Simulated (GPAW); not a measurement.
Two runs on Bi2S2O (P4/nmm).

The structure is tetragonal, space group P4/nmm (No. 129). The conventional cell has a = 3.954 Å, b = 3.954 Å, c = 14.051 Å, α = 90.00°, β = 90.00°, γ = 90.00°. Nearest to Bi lie 5 S at 2.52 to 2.82 Å. Nearest to Bi lie 4 O at 2.34 Å and 4 S at 3.12 Å. S has 4 Bi at 2.82 Å nearest. Nearest to S lie 5 Bi at 2.52 to 3.12 Å. Nearest to O lie 4 Bi at 2.34 Å. Farther neighbours and most contacts between anions are not listed.

```
Bi S O
1.0
     3.95410    0.00000    0.00000
     0.00000    3.95410    0.00000
     0.00000    0.00000   14.05058
Bi S O
4 4 2
Cartesian
  0.0000 1.9771 12.1748
  1.9771 0.0000 1.8758
  1.9771 0.0000 8.2771
  0.0000 1.9771 5.7735
  1.9771 0.0000 12.5656
  0.0000 1.9771 1.4850
  0.0000 1.9771 9.6596
  1.9771 0.0000 4.3910
  0.0000 0.0000 7.0253
  1.9771 1.9771 7.0253
```

The cell and positions are those that the Materials Project relaxed with its own functionals (PBE, PBE+U or r2SCAN), kept fixed. Spin-orbit coupling is left out unless a run names it.

The first (GPAW, one-shot HSE06 on LDA, PAW, 4×4×1 mesh, static) moved the gap on the mesh from 0.88 eV to 1.36 eV.

Question: What gap does the second give (GPAW, one-shot PBE0 on LDA, PAW, 4×4×1 mesh, static)?

1.93 eV, that is +0.58 eV from the first. A hybrid holds a fixed share of exchange, and no screening is computed.

The 4×4×1 mesh is coarse for this cell, which bears on the long-range parts of exchange and screening.

Measured cost of this study's runs, whether or not they are used above (GPAW, Bi2S2O, 10 atoms, cutoff 600 eV):

| run | level | k-mesh | hardware | wall time |
| --- | --- | --- | --- | --- |
| SCF | LDA | 6×6×2 | 8 MPI ranks of Arm Neoverse V1, shared host | 38 s |
| hybrid levels | HSE06 on LDA | 4×4×1 | 8 MPI ranks of Arm Neoverse V1, shared host | 6.5 s |
| hybrid levels | PBE0 on LDA | 4×4×1 | 8 MPI ranks of Arm Neoverse V1, overloaded host | 83 s |

Each time is that of one step. Some steps read the files of earlier runs, which need not all be listed here.

[Paths, hosts, dates, memory and timing lines, banners, echoed tables and standing remarks are left out of the program output.]

[Logs are printed without paths, hosts, clocks, repeated set-up lines and the standing remarks that a program may print on its own settings, such as how far it seeks lower states.]

[Runs of the session that timed out or met a known fault of the program may be left out.]

[Hosts, paths, dates, database ids (printed as entryN), source tags and the programs' standing remarks are cut or masked in the printed files.]
